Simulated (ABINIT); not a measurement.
# Quasiparticle gap of Sr3BiN (Pm-3m) in ABINIT, part 3 of 3

How does a plane-wave GW calculation on Sr3BiN (Pm-3m) run from the first input to the gap?

ABINIT 10.8.3; LDA and many-body steps on it, plane waves. Known limits of the many-body steps: not at the basis limit; model gap, bands may invert with spin-orbit coupling; screening runs away on this mesh; no spin-orbit coupling; coarse k mesh.

So far. Step 4 (Empty states on the mesh, 2×2×2 mesh, 177 bands): On this mesh the gap is 0.259 eV. Step 5 (Screening, 2×2×2 mesh, 161 bands, screening to 130.6 eV): Local fields lower ε∞ by 13 %. The value itself is an artefact of the mesh, where one narrow direct gap carries too much weight.

### Step 6. Self-energy, 2×2×2 mesh, 161 bands, screening to 130.6 eV

The self-energy is evaluated for the states that the input lists, and the levels follow from it, in one-shot runs by the linearised quasiparticle equation.

This step: G0W0 on LDA, plane waves, norm-conserving pseudopotentials.

The input, run.abi:

```
acell 3*1.0 Angstrom
rprim 
  5.234939930000 0.000000000000 0.000000000000
  0.000000000000 5.234939930000 0.000000000000
  0.000000000000 0.000000000000 5.234939930000
ntypat 3
znucl 38 83 7
natom 5
typat 1 1 1 2 3
xred 
  0.500000000000 0.500000000000 0.000000000000
  0.000000000000 0.500000000000 0.500000000000
  0.500000000000 0.000000000000 0.500000000000
  0.000000000000 0.000000000000 0.000000000000
  0.500000000000 0.500000000000 0.500000000000
pp_dirpath "pseudos"
pseudos "Sr.upf, Bi.upf, N.upf"
ecut 36
ngkpt 2 2 2
nshiftk 1
shiftk 0 0 0
kptopt 1
chksymbreak 0
istwfk *1
occopt 1
irdwfk 1
optdriver 4
nband 161
gwcalctyp 0
ecutsigx 36
symsigma 1
nkptgw 1
kptgw 
  0.0000000000 0.0000000000 0.0000000000
bdgw 
  27 31
ecuteps 4.8
irdscr 1
ppmodel 1
indata_prefix "in"
outdata_prefix "out"
tmpdata_prefix "tmp"
```

The run is started by

```console
$ OMP_NUM_THREADS=1 mpirun -n 4 abinit run.abi > log
```

Numbers of over 12 decimals in the logs are rounded to 6 here.

The program printed:

```text
.Version 10.8.3 of ABINIT. v10.8.2 released Aug 2026.

 Symmetries : space group Pm -3 m (#221); Bravais cP (primitive cubic)
[... echo of the input left out ...]
== DATASET  1 ==================================================================
-   mpi_nproc: 4, omp_nthreads: 1 (-1 if OMP is not activated)

--- !DatasetInfo
iteration_state: {dtset: 1, }
dimensions: {natom: 5, nkpt: 4, mband: 161, nsppol: 1, nspinor: 1, nspden: 1, mpw: 10026, }
cutoff_energies: {ecut:  36.0, pawecutdg:  -1.0, }
electrons: {nelect:   5.80000000E+01, charge:   0.00000000E+00, occopt:   1.00000000E+00, tsmear:   1.00000000E-02, }

 SIGMA: Calculation of the GW corrections

 Based on a program developped by R.W. Godby, V. Olevano, G. Onida, and L. Reining.
 Incorporated in ABINIT by V. Olevano, G.-M. Rignanese, and M. Torrent.
.Using double precision arithmetic ; gwpc =  8

[... cell and pseudopotentials left out ...]
--------------------------------------------------------------------------------

 ==== K-mesh for the wavefunctions ====
 Number of points in the irreducible wedge :     4
[... list of points left out ...]
 Together with 48 symmetry operations and time-reversal symmetry
 yields     8 points in the full Brillouin Zone.

 ==== Q-mesh for screening function ====
 Number of points in the irreducible wedge :     4
[... list of points left out ...]
 Together with 48 symmetry operations and time-reversal symmetry
 yields     8 points in the full Brillouin Zone.

 vcoul_init : cutoff-mode = AUXILIARY_FUNCTION
 q-points for optical limit:   1
     1)      0.000010    0.000020    0.000030
 setmesh: FFT mesh size selected  =    54x   54x   54
          total number of points  =       157464

 Number of electrons calculated from density =   58.0000; Expected =   58.0000
 average of density, n =  0.059910
 r_s =    1.5854
 omega_plasma =   23.6104 [eV]

 === KS Band Gaps ===
  >>>> For spin  1
   Minimum direct gap =   0.2585 [eV], located at k-point      :   0.0000  0.0000  0.0000
   Fundamental gap    =   0.2585 [eV], Top of valence bands at :   0.0000  0.0000  0.0000
                                       Bottom of conduction at :   0.0000  0.0000  0.0000
 SIGMA fundamental parameters:
 PLASMON POLE MODEL  1
 number of plane-waves for SigmaX                 9939
 number of plane-waves for SigmaC and W            461
 number of plane-waves for wavefunctions          9939
 number of bands                                   161
 number of independent spin polarizations            1
 number of spinorial components                      1
 number of k-points in IBZ                           4
 number of q-points in IBZ                           4
 number of symmetry operations                      48
 number of k-points in BZ                            8
 number of q-points in BZ                            8
 number of frequencies for dSigma/dE                 9
 frequency step for dSigma/dE [eV]                0.25
 number of omega for Sigma on real axis              0
 max omega for Sigma on real axis  [eV]           0.00
 zcut for avoiding poles [eV]                     0.10

 EPSILON^-1 parameters (SCR file):
 dimension of the eps^-1 matrix on file            461
 dimension of the eps^-1 matrix used               461
 number of plane-waves for wavefunctions          9939
 number of bands                                   161
 number of q-points in IBZ                           4
 number of frequencies                               2
 number of real frequencies                          1
 number of imag frequencies                          1

 matrix elements of self-energy operator (all in [eV])

 Perturbative Calculation

--- !SelfEnergy_ee
iteration_state: {dtset: 1, }
kpoint     : [   0.000,    0.000,    0.000, ]
spin       : 1
KS_gap     :    0.259
QP_gap     :    0.429
Delta_QP_KS:    0.170
data: !SigmaeeData |
     Band     E0 <VxcDFT>   SigX SigC(E0)      Z dSigC/dE  Sig(E)    E-E0       E
       27   6.971 -14.528 -17.047   2.911   0.753  -0.327 -14.232   0.295   7.266
       28   6.971 -14.528 -17.047   2.911   0.753  -0.327 -14.232   0.295   7.266
       29   6.971 -14.528 -17.047   2.911   0.753  -0.327 -14.232   0.295   7.266
       30   7.229  -8.597  -4.130  -3.893   0.810  -0.234  -8.132   0.465   7.695
       31   7.229  -8.597  -4.130  -3.893   0.810  -0.234  -8.132   0.465   7.695

== END DATASET(S) ==============================================================
================================================================================

 -outvars: echo values of variables after computation  --------
           etotal      0.0000000000E+00
            nband         161
             nkpt           4
          spgroup         221
 [... the other variables as echoed above ...]

 Calculation completed.
```

The job ended after 13 s (4 MPI ranks of Arm Neoverse V1, shared host; peak memory 1.5 GiB).

This step gave:

* G0W0 gap on the points computed: 0.4290 eV
* starting gap on the mesh: 0.2585 eV
* k of the valence top: 0, 0, 0
* k of the conduction bottom: 0, 0, 0
* Z at the valence top: 0.753
* Z at the conduction bottom: 0.81
* least direct G0W0 gap on the computed points: 0.4290 eV

The gap on the mesh goes from 0.26 eV to 0.43 eV, a correction of +0.17 eV.

Limits: finite bands, cutoff and mesh; model gap, bands may invert with spin-orbit coupling; no spin-orbit coupling; coarse k mesh. v1 is the top filled band, c1 the lowest empty one. Levels before and after the correction, in eV, zero at the valence-band top of each column:

|  | conduction bottom | valence top |
| --- | --- | --- |
| Kohn-Sham | 0.26 | 0.00 |
| G0W0 | 0.43 | 0.00 |

|  | level | energy (eV) |
| --- | --- | --- |
| Kohn-Sham | Γ v3-v1 | 0.000 |
| Kohn-Sham | Γ c1-c2 | 0.259 |
| G0W0 | Γ v3-v1 | 0.000 |
| G0W0 | Γ c1-c2 | 0.429 |

### Step 7. Where the time went

Times are wall times on 4 MPI ranks of Arm Neoverse V1, shared host, good to a factor of about two.

| step | time | share | memory (GiB) |
| --- | --- | --- | --- |
| ground state | 61 s | 20 % | 0.42 |
| bands along the symmetry lines | 92 s | 30 % | 0.58 |
| empty states on the mesh | 82 s | 27 % | 0.5 |
| screening | 55 s | 18 % | 1.8 |
| self-energy | 13 s | 4 % | 1.5 |

### Step 8. Results

| Item | Value |
| --- | --- |
| LDA gap | 0.26 eV, direct |
| G0W0 gap on the mesh | 0.43 eV |
| GW settings | 2×2×2 mesh, 161 bands, screening to 130.6 eV, Godby-Needs plasmon pole |
| known limits | not at the basis limit; model gap, bands may invert with spin-orbit coupling; screening runs away on this mesh; no spin-orbit coupling; coarse k mesh |

What this shows: G0W0 moves the gap on the mesh from 0.26 eV to 0.43 eV (+0.17 eV), with Z of 0.75 and 0.81 at the edges. Local fields lower the RPA ε∞ on this mesh from 877.47 to 762.72; a Γ-centred mesh this coarse tends to raise both, most where the direct gap is narrow, while a short band sum lowers them. Only 1 of the mesh's irreducible points was corrected, so a valley elsewhere could overtake. Bands and cutoff are finite, so the gap is not at the basis limit. The miss can reach some tenths of an eV and take either sign; the mesh is an error of its own. In the G0W0 run levels were corrected at 1 k point alone, so a gap called «on the mesh» is the least over those, and an edge elsewhere would be missed. The 2×2×2 mesh is coarse for this cell, which bears on the long-range parts of exchange and screening. Where an edge is built on 6p states of lead, bismuth or thallium, scalar-relativistic gaps usually stand too wide, by a few tenths to over one eV. With atoms this heavy and so narrow a gap, spin-orbit coupling can invert the bands. These scalar-relativistic gaps are then model values, not to be set against experiment, and a spin-orbit change taken from DFT can't simply be added. On this mesh the RPA ε∞ passes 90, more than nearly any semiconductor shows; a coarse mesh does this where one point with a narrow direct gap carries much weight. The screening is then too strong, and the G0W0 gap should not be taken as the material's.

[Paths, hosts, dates, memory and timing lines, banners, echoed tables and standing remarks are left out of the program output.]

[Logs are printed without paths, hosts, clocks, repeated set-up lines and the standing remarks that a program may print on its own settings, such as how far it seeks lower states.]

[Runs of the session that timed out or met a known fault of the program may be left out.]

[Hosts, paths, dates, database ids (printed as entryN), source tags and the programs' standing remarks are cut or masked in the printed files.]

[G0W0 gaps are taken among the corrected bands and points alone; a level outside them can change the order at an edge.]

[Where the unnamed code stands beside ABINIT at settings called matched, ABINIT's density can come from a denser mesh and the files from another edition; pairs whose starting gaps differed by over 0.03 eV were left out, so agreement reads better than it is.]
